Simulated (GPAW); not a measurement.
# AgO (C2/c): the Ag L₃ absorption edge

How does the Ag L₃ edge of AgO (C2/c) move when the bonds are compressed or stretched?

Main program and level: GPAW 26.7.0; X-ray absorption from dipole matrix elements to empty bands, plane-wave PAW LDA.

Most raw output is cut from this account.

### 1. Set-up

The structure is monoclinic, space group C2/c (No. 15). The conventional cell has a = 5.852 Å, b = 3.478 Å, c = 5.495 Å, α = 90.00°, β = 107.50°, γ = 90.00°. Nearest to Ag lie 4 O at 2.04 to 2.36 Å. O has 4 Ag at 2.04 to 2.36 Å nearest. Farther neighbours and most contacts between anions are not listed.

Structure file:

```
Ag O
1.0
     2.92600   -1.73900    0.00000
     2.92600    1.73900    0.00000
    -1.65238    0.00000    5.24067
Ag O
2 2
Direct
  0.50000 0.00000 0.50000
  0.00000 0.50000 0.00000
  0.08400 0.91600 0.75000
  0.91600 0.08400 0.25000
```

### 2. Ground state of the crystal

The ground state comes first: it tells whether the system has a gap, which decides how the excited electron is treated.

Input file scf.py:

```python
import numpy as np
from ase import Atoms
from ase.parallel import parprint, paropen
from gpaw import GPAW, PW, FermiDirac, Mixer, MixerDif, setup_paths
from gpaw.test import gen
setup_paths.insert(0, '.')
gen('Ag', name='nch2p', xcname='LDA', corehole=(2, 1, 0), write_xml=True)
from gpaw.mpi import world
world.barrier()

atoms = Atoms('Ag2O2',
    cell=[[2.926, -1.739, 0],
     [2.926, 1.739, 0],
     [-1.65237837, 0, 5.24067464]],
    scaled_positions=[[0.5, 0, 0.5],
     [0, 0.5, 0],
     [0.084, 0.916, 0.75],
     [0.916, 0.084, 0.25]],
    pbc=True)
atoms.calc = calc = GPAW(legacy_gpaw=True, mode=PW(500), xc='LDA', setups={0: 'nch2p'},
    kpts={'size': (8, 8, 5), 'gamma': True}, occupations=FermiDirac(0.05),
    charge=0, mixer=Mixer(0.1, 5, 50), maxiter=150,
    convergence={'density': 0.0001}, txt='scf.txt')
energy = atoms.get_potential_energy() + calc.get_reference_energy()
ef = calc.get_fermi_level()
out = dict(energy=energy, fermi=ef, forces=atoms.get_forces().tolist())
parprint(f'all-electron energy {energy:.4f} eV, Fermi level {ef:.4f} eV')
ev = np.array([[calc.get_eigenvalues(k, s) for k in range(len(calc.get_ibz_k_points()))] for s in range(calc.get_number_of_spins())])
out['homo'], out['lumo'], out['counts'] = ev[ev < ef].max(), ev[ev > ef].min(), sorted(set((ev < ef).sum((0, 2)).tolist()))
out['filled'] = (ev[:, 0] < ef).sum(1).tolist()
import json
with paropen('out.json', 'w') as f:
    json.dump(out, f)
```

Command:

```bash
OMP_NUM_THREADS=1 mpirun -n 2 gpaw python scf.py
```

It took 63 s on 2 MPI ranks of Arm Neoverse V1, shared host; peak memory 0.26 GiB; 2.1 min of CPU time.

The mesh shows no gap, so the system is treated as a metal and the core electron is put at the Fermi level (neutral cell).

### 3. Supercell without a hole, the energy reference

The photon energy needs a difference of total energies, so the cell and mesh of the coming hole run are first run without a hole.

Edit scf.py of step 2 so:

```diff
@@ -10,13 +10,21 @@
 
-atoms = Atoms('Ag2O2',
-    cell=[[2.926, -1.739, 0],
-     [2.926, 1.739, 0],
-     [-1.65237837, 0, 5.24067464]],
-    scaled_positions=[[0.5, 0, 0.5],
-     [0, 0.5, 0],
-     [0.084, 0.916, 0.75],
-     [0.916, 0.084, 0.25]],
+atoms = Atoms('Ag6O6',
+    cell=[[-1.65237837, 0, 5.24067464],
+     [5.852, 0, 0],
+     [2.926, 5.217, 0]],
+    scaled_positions=[[0.5, 0.33333333, 0.83333333],
+     [0.5, 0.66666667, 0.16666667],
+     [0.5, 0, 0.5],
+     [0, 0.16666667, 0.16666667],
+     [0, 0.5, 0.5],
+     [0, 0.83333333, 0.83333333],
+     [0.75, 0.36133333, 0.27733333],
+     [0.75, 0.69466667, 0.61066667],
+     [0.75, 0.028, 0.944],
+     [0.25, 0.63866667, 0.72266667],
+     [0.25, 0.972, 0.056],
+     [0.25, 0.30533333, 0.38933333]],
     pbc=True)
 atoms.calc = calc = GPAW(legacy_gpaw=True, mode=PW(500), xc='LDA', setups={0: 'nch2p'},
-    kpts={'size': (8, 8, 5), 'gamma': True}, occupations=FermiDirac(0.05),
+    kpts={'size': (3, 4, 4), 'gamma': True}, occupations=FermiDirac(0.1),
     charge=0, mixer=Mixer(0.1, 5, 50), maxiter=150,
```

It took 1.8 min on 2 MPI ranks; peak memory 0.37 GiB.

Reference energy: -879011.250 eV with the cores included.

### 4. Spectrum with XCH, Ag atom 1

The holes are 5.5 Å apart. In GPAW the data set carries the hole's charge, so charge=0 means a charged cell and charge=-1 a neutral one. The excited electron is kept in the cell, where it fills the lowest empty states and screens the hole. After the field has converged, empty bands are computed with the density fixed and the dipole matrix elements are summed.

The absorber has 2 O at 2.04 Å and 2 O at 2.36 Å (distorted square planar, site symmetry -1).

Input file xas.py:

```python
import numpy as np
from ase import Atoms
from ase.parallel import parprint, paropen
from gpaw import GPAW, PW, FermiDirac, Mixer, MixerDif, setup_paths
from gpaw.test import gen
setup_paths.insert(0, '.')
gen('Ag', name='fch2p', xcname='LDA', corehole=(2, 1, 1), write_xml=True)
from gpaw.mpi import world
world.barrier()

atoms = Atoms('Ag6O6',
    cell=[[-1.65237837, 0, 5.24067464],
     [5.852, 0, 0],
     [2.926, 5.217, 0]],
    scaled_positions=[[0.5, 0.33333333, 0.83333333],
     [0.5, 0.66666667, 0.16666667],
     [0.5, 0, 0.5],
     [0, 0.16666667, 0.16666667],
     [0, 0.5, 0.5],
     [0, 0.83333333, 0.83333333],
     [0.75, 0.36133333, 0.27733333],
     [0.75, 0.69466667, 0.61066667],
     [0.75, 0.028, 0.944],
     [0.25, 0.63866667, 0.72266667],
     [0.25, 0.972, 0.056],
     [0.25, 0.30533333, 0.38933333]],
    pbc=True)
atoms.calc = calc = GPAW(legacy_gpaw=True, mode=PW(500), xc='LDA', setups={0: 'fch2p'},
    kpts={'size': (3, 4, 4), 'gamma': True}, occupations=FermiDirac(0.1),
    charge=-1, mixer=Mixer(0.1, 5, 50), maxiter=150,
    convergence={'density': 0.0001}, txt='scf.txt')
energy = atoms.get_potential_energy() + calc.get_reference_energy()
ef = calc.get_fermi_level()
out = dict(energy=energy, fermi=ef, forces=atoms.get_forces().tolist())
parprint(f'all-electron energy {energy:.4f} eV, Fermi level {ef:.4f} eV')
ev = np.array([[calc.get_eigenvalues(k, s) for k in range(len(calc.get_ibz_k_points()))] for s in range(calc.get_number_of_spins())])
out['homo'], out['lumo'], out['counts'] = ev[ev < ef].max(), ev[ev > ef].min(), sorted(set((ev < ef).sum((0, 2)).tolist()))
out['filled'] = (ev[:, 0] < ef).sum(1).tolist()

from ase.units import Ha
from gpaw.xas import dipole_matrix_elements
nb = int(calc.get_number_of_electrons() / 2) + 98
top, nb = nb, nb + 8 + nb // 12
nscf = calc.fixed_density(kpts={'size': (3, 4, 4), 'gamma': True}, nbands=nb,
    convergence={'bands': top, 'eigenstates': 1e-5}, maxiter=60, txt='nscf.txt')
cell = atoms.cell.array
ops = [cell.T @ U.T @ np.linalg.inv(cell.T) for U in nscf.wfs.kd.symmetry.op_scc]
E = np.arange(-6, 34, 0.1)
fwhm = np.interp(E, [4, 25], [2.4, 3.5])
Y, X, zero, highest = 0, 0, 1e9, 1e9
for spin in range(nscf.get_number_of_spins()):
    wfs = nscf.wfs
    A = dipole_matrix_elements(wfs.setups[0])
    eps = np.zeros((wfs.kd.nibzkpts, nb))
    d = np.zeros((3, A.shape[1], wfs.kd.nibzkpts, nb), complex)
    for kpt in wfs.kpt_u:
        if kpt.s == spin and 0 in kpt.P_ani:
            eps[kpt.k] = kpt.eps_n * Ha
            d[:, :, kpt.k] = (kpt.weight * wfs.nspins / 2) ** 0.5 * np.inner(A, kpt.P_ani[0])
    world.sum(eps)
    world.sum(d)
    T = np.einsum('amkn,bmkn->abkn', d, d.conj()).real
    T = sum(np.einsum('ai,ijkn,bj->abkn', R, T, R) for R in ops) / len(ops)
    empty = eps > ef
    zero, highest = min(zero, eps[empty].min()), min(highest, eps[:, top - 1].min())
    lines = [(eps, T, empty)] if spin == 0 else lines + [(eps, T, empty)]
for eps, T, empty in lines:
    f = np.einsum('aakn->akn', T).reshape(3, -1)
    x = eps.ravel() - zero
    w = np.interp(x, E, fwhm) / 2.35482
    g = np.exp(-0.5 * ((E[:, None] - x) / w) ** 2) / (w * (2 * np.pi) ** 0.5)
    Y = Y + (f * empty.ravel()) @ g.T
    X = X + (f * ~empty.ravel()) @ g.T
out.update(E=E.round(2).tolist(), xas=Y.tolist(), xes=X.tolist(), zero=zero, valid=highest - zero, nk=len(eps), nb=nb)
for i in range(0, len(E), 10):
    parprint(f'{E[i]:7.2f}', *(f'{v:10.3e}' for v in Y[:, i]))
import json
with paropen('out.json', 'w') as f:
    json.dump(out, f)
```

Command:

```bash
OMP_NUM_THREADS=1 mpirun -n 2 gpaw python xas.py
```

Wall time 6.2 min (2 MPI ranks); peak memory 0.63 GiB; 12 min of CPU time.

The Ag L₃ spectrum, Ag atom 1, excited-electron core hole (neutral cell) (energy from the lowest empty level; intensity scaled to a mean of 1 over the first 20 eV; polarised curves are means over the symmetry-equivalent atoms):

```
E (eV)  isotropic  ε ∥ x  ε ∥ y  ε ∥ z
  -2.0       0.04   0.05   0.03   0.06
  -1.0       0.23   0.24   0.18   0.29
   0.0       0.50   0.49   0.41   0.59
   1.0       0.48   0.47   0.47   0.51
   2.0       0.40   0.38   0.52   0.30
   3.0       0.51   0.47   0.74   0.32
   4.0       0.66   0.61   0.92   0.45
   5.0       0.77   0.73   1.01   0.56
   6.0       0.85   0.81   1.07   0.68
   7.0       0.83   0.75   0.99   0.77
   8.0       0.76   0.65   0.86   0.78
   9.0       0.75   0.64   0.82   0.80
  10.0       0.80   0.67   0.87   0.85
  11.0       0.80   0.68   0.86   0.87
  12.0       0.83   0.75   0.86   0.89
  13.0       0.93   0.91   0.91   0.97
  14.0       1.06   1.11   1.01   1.08
  15.0       1.24   1.33   1.16   1.24
  16.0       1.48   1.57   1.38   1.48
  17.0       1.71   1.81   1.60   1.72
  18.0       1.90   2.00   1.77   1.92
  19.0       2.00   2.10   1.89   2.02
  20.0       2.04   2.13   1.98   2.01
  21.0       2.05   2.13   2.10   1.92
  22.0       2.05   2.09   2.21   1.83
  23.0       1.99   2.00   2.19   1.77
  24.0       1.86   1.84   2.00   1.74
  25.0       1.73   1.69   1.77   1.71
  26.0       1.64   1.61   1.61   1.71
  27.0       1.60   1.58   1.52   1.72
  28.0       1.59   1.57   1.46   1.73
  29.0       1.57   1.59   1.43   1.70
  30.0       1.57   1.62   1.43   1.66
  31.0       1.60   1.70   1.48   1.63
  32.0       1.69   1.82   1.58   1.68
```

Main maxima below 30 eV (height): 0.4 eV (0.53), 6.4 eV (0.86) and 21.4 eV (2.05). At an L edge the dipole rule selects empty d (and weakly s) states on the absorber, and this run shows no strong white line at the onset.

The energy difference (zero at 3395 eV) isn't read as a photon energy: for so heavy an absorber the terms left out (core spin–orbit splitting, the hole's spin, the functional's error) amount to tens of eV or more.

### 5. Reference energy of the supercell

The cell changes for the next run, so it gets a reference energy of its own.

The cell differs from the one that the last finished run ended in (a 5.495 → 5.439 Å, b 5.852 → 5.793 Å, c 5.982 → 5.921 Å).

Edit scf.py of step 3 so:

```diff
@@ -11,5 +11,5 @@
 atoms = Atoms('Ag6O6',
-    cell=[[-1.65237837, 0, 5.24067464],
-     [5.852, 0, 0],
-     [2.926, 5.217, 0]],
+    cell=[[-1.63568654, 0, 5.18773492],
+     [5.79288485, 0, 0],
+     [2.89644242, 5.16429943, 0]],
     scaled_positions=[[0.5, 0.33333333, 0.83333333],
```

Command:

```bash
OMP_NUM_THREADS=1 mpirun -n 2 gpaw python scf.py
```

Wall time 1.8 min (2 MPI ranks); peak memory 0.37 GiB.

Reference energy: -879011.429 eV with the cores included.

### 6. Spectrum with XCH, Ag atom 1

Shorter bonds are expected to push antibonding states and scattering resonances up, and longer ones down; the cell is scaled to test that.

Changed against the first core-hole run: volume scale from 1 to 0.97.

Edit xas.py of step 4 so:

```diff
@@ -11,5 +11,5 @@
 atoms = Atoms('Ag6O6',
-    cell=[[-1.65237837, 0, 5.24067464],
-     [5.852, 0, 0],
-     [2.926, 5.217, 0]],
+    cell=[[-1.63568654, 0, 5.18773492],
+     [5.79288485, 0, 0],
+     [2.89644242, 5.16429943, 0]],
     scaled_positions=[[0.5, 0.33333333, 0.83333333],
@@ -41,5 +41,5 @@
 from gpaw.xas import dipole_matrix_elements
-nb = int(calc.get_number_of_electrons() / 2) + 98
+nb = int(calc.get_number_of_electrons() / 2) + 95
 top, nb = nb, nb + 8 + nb // 12
-nscf = calc.fixed_density(kpts={'size': (3, 4, 4), 'gamma': True}, nbands=nb,
+nscf = calc.fixed_density(kpts={'size': (4, 4, 4), 'gamma': True}, nbands=nb,
     convergence={'bands': top, 'eigenstates': 1e-5}, maxiter=60, txt='nscf.txt')
```

Command:

```bash
OMP_NUM_THREADS=1 mpirun -n 2 gpaw python xas.py
```

The job ended after 7.3 min (2 MPI ranks; peak memory 0.69 GiB; 15 min of CPU time).

```
E (eV)  first run  this run
  -2.0       0.04      0.05
  -1.0       0.23      0.27
   0.0       0.50      0.56
   1.0       0.48      0.52
   2.0       0.40      0.41
   3.0       0.51      0.52
   4.0       0.66      0.67
   5.0       0.77      0.78
   6.0       0.85      0.87
   7.0       0.83      0.88
   8.0       0.76      0.82
   9.0       0.75      0.78
  10.0       0.80      0.79
  11.0       0.80      0.83
  12.0       0.83      0.87
  13.0       0.93      0.92
  14.0       1.06      1.02
  15.0       1.24      1.19
  16.0       1.48      1.43
  17.0       1.71      1.66
  18.0       1.90      1.85
  19.0       2.00      1.97
  20.0       2.04      2.00
  21.0       2.05      1.99
  22.0       2.05      2.01
  23.0       1.99      2.00
  24.0       1.86      1.90
  25.0       1.73      1.75
  26.0       1.64      1.63
  27.0       1.60      1.57
  28.0       1.59      1.56
  29.0       1.57      1.55
  30.0       1.57      1.55
  31.0       1.60      1.57
  32.0       1.69      1.63
```

This run also has another mesh (4×4×4 against 3×4×4), so the 3 % r.m.s. difference can't be laid on the changed setting alone. The highest intensity below 24 eV goes from 21.4 eV (2.05) to 22.4 eV (2.01).

The photon energy of the zero moves by +0.08 eV.

### 7. Supercell without a hole, the energy reference

The cell and mesh change for the next run, so it gets a reference energy of its own.

The cell differs from the one that the last finished run ended in (a 5.439 → 5.549 Å, b 5.793 → 5.910 Å, c 5.921 → 6.041 Å).

Edit scf.py of step 5 so:

```diff
@@ -11,5 +11,5 @@
 atoms = Atoms('Ag6O6',
-    cell=[[-1.63568654, 0, 5.18773492],
-     [5.79288485, 0, 0],
-     [2.89644242, 5.16429943, 0]],
+    cell=[[-1.66873961, 0, 5.29256589],
+     [5.90994436, 0, 0],
+     [2.95497218, 5.26865682, 0]],
     scaled_positions=[[0.5, 0.33333333, 0.83333333],
@@ -28,3 +28,3 @@
 atoms.calc = calc = GPAW(legacy_gpaw=True, mode=PW(500), xc='LDA', setups={0: 'nch2p'},
-    kpts={'size': (3, 4, 4), 'gamma': True}, occupations=FermiDirac(0.1),
+    kpts={'size': (3, 3, 3), 'gamma': True}, occupations=FermiDirac(0.1),
     charge=0, mixer=Mixer(0.1, 5, 50), maxiter=150,
```

Command:

```bash
OMP_NUM_THREADS=1 mpirun -n 2 gpaw python scf.py
```

Wall time 62 s (2 MPI ranks); peak memory 0.32 GiB.

Reference energy: -879010.990 eV with the cores included.

### 8. Spectrum with XCH, Ag atom 1

Changed against the first core-hole run: volume scale from 1 to 1.03; the field's mesh follows (3×4×4 to 3×3×3).

Edit xas.py of step 6 so:

```diff
@@ -11,5 +11,5 @@
 atoms = Atoms('Ag6O6',
-    cell=[[-1.63568654, 0, 5.18773492],
-     [5.79288485, 0, 0],
-     [2.89644242, 5.16429943, 0]],
+    cell=[[-1.66873961, 0, 5.29256589],
+     [5.90994436, 0, 0],
+     [2.95497218, 5.26865682, 0]],
     scaled_positions=[[0.5, 0.33333333, 0.83333333],
@@ -28,3 +28,3 @@
 atoms.calc = calc = GPAW(legacy_gpaw=True, mode=PW(500), xc='LDA', setups={0: 'fch2p'},
-    kpts={'size': (3, 4, 4), 'gamma': True}, occupations=FermiDirac(0.1),
+    kpts={'size': (3, 3, 3), 'gamma': True}, occupations=FermiDirac(0.1),
     charge=-1, mixer=Mixer(0.1, 5, 50), maxiter=150,
@@ -41,5 +41,5 @@
 from gpaw.xas import dipole_matrix_elements
-nb = int(calc.get_number_of_electrons() / 2) + 95
+nb = int(calc.get_number_of_electrons() / 2) + 101
 top, nb = nb, nb + 8 + nb // 12
-nscf = calc.fixed_density(kpts={'size': (4, 4, 4), 'gamma': True}, nbands=nb,
+nscf = calc.fixed_density(kpts={'size': (3, 4, 4), 'gamma': True}, nbands=nb,
     convergence={'bands': top, 'eigenstates': 1e-5}, maxiter=60, txt='nscf.txt')
```

Command:

```bash
OMP_NUM_THREADS=1 mpirun -n 2 gpaw python xas.py
```

Elapsed: 5.4 min, on 2 MPI ranks; peak memory 0.6 GiB; 11 min of CPU time.

```
E (eV)  first run  this run
  -2.0       0.04      0.04
  -1.0       0.23      0.22
   0.0       0.50      0.45
   1.0       0.48      0.45
   2.0       0.40      0.39
   3.0       0.51      0.51
   4.0       0.66      0.65
   5.0       0.77      0.76
   6.0       0.85      0.82
   7.0       0.83      0.78
   8.0       0.76      0.71
   9.0       0.75      0.73
  10.0       0.80      0.77
  11.0       0.80      0.78
  12.0       0.83      0.82
  13.0       0.93      0.94
  14.0       1.06      1.09
  15.0       1.24      1.29
  16.0       1.48      1.53
  17.0       1.71      1.77
  18.0       1.90      1.94
  19.0       2.00      2.03
  20.0       2.04      2.06
  21.0       2.05      2.07
  22.0       2.05      2.05
  23.0       1.99      1.96
  24.0       1.86      1.83
  25.0       1.73      1.71
  26.0       1.64      1.64
  27.0       1.60      1.61
  28.0       1.59      1.60
  29.0       1.57      1.58
  30.0       1.57      1.59
  31.0       1.60      1.66
  32.0       1.69      1.76
```

Against the first run the r.m.s. difference is 2 %. The highest intensity below 24 eV goes from 21.4 eV (2.05) to 21.0 eV (2.07).

The photon energy of the zero moves by -0.06 eV.

### 9. Reference energy of the supercell

The cell differs from the one that the last finished run ended in (a 5.549 → 5.603 Å, b 5.910 → 5.967 Å, c 6.041 → 6.099 Å).

Edit scf.py of step 7 so:

```diff
@@ -11,5 +11,5 @@
 atoms = Atoms('Ag6O6',
-    cell=[[-1.66873961, 0, 5.29256589],
-     [5.90994436, 0, 0],
-     [2.95497218, 5.26865682, 0]],
+    cell=[[-1.68478617, 0, 5.34345907],
+     [5.96677424, 0, 0],
+     [2.98338712, 5.31932009, 0]],
     scaled_positions=[[0.5, 0.33333333, 0.83333333],
```

Command:

```bash
OMP_NUM_THREADS=1 mpirun -n 2 gpaw python scf.py
```

The job ended after 67 s (2 MPI ranks; peak memory 0.33 GiB).

Reference energy: -879010.616 eV with the cores included.

(Part 1 of 2 ends here.)

[Logs are printed without paths, hosts, clocks, repeated set-up lines and the standing remarks that a program may print on its own settings, such as how far it seeks lower states.]

[Hosts, paths, dates, database ids (printed as entryN), source tags and the programs' standing remarks are cut or masked in the printed files.]

[Lists of maxima count a maximum above −3 eV only where it reaches 4 % of the highest in the window and stands out from its surroundings by 2 % of it (1.5 % where it reaches 55 %); shoulders and weaker maxima are passed over, and of the rest the first, up to two pre-edge ones and the few strongest are named.]
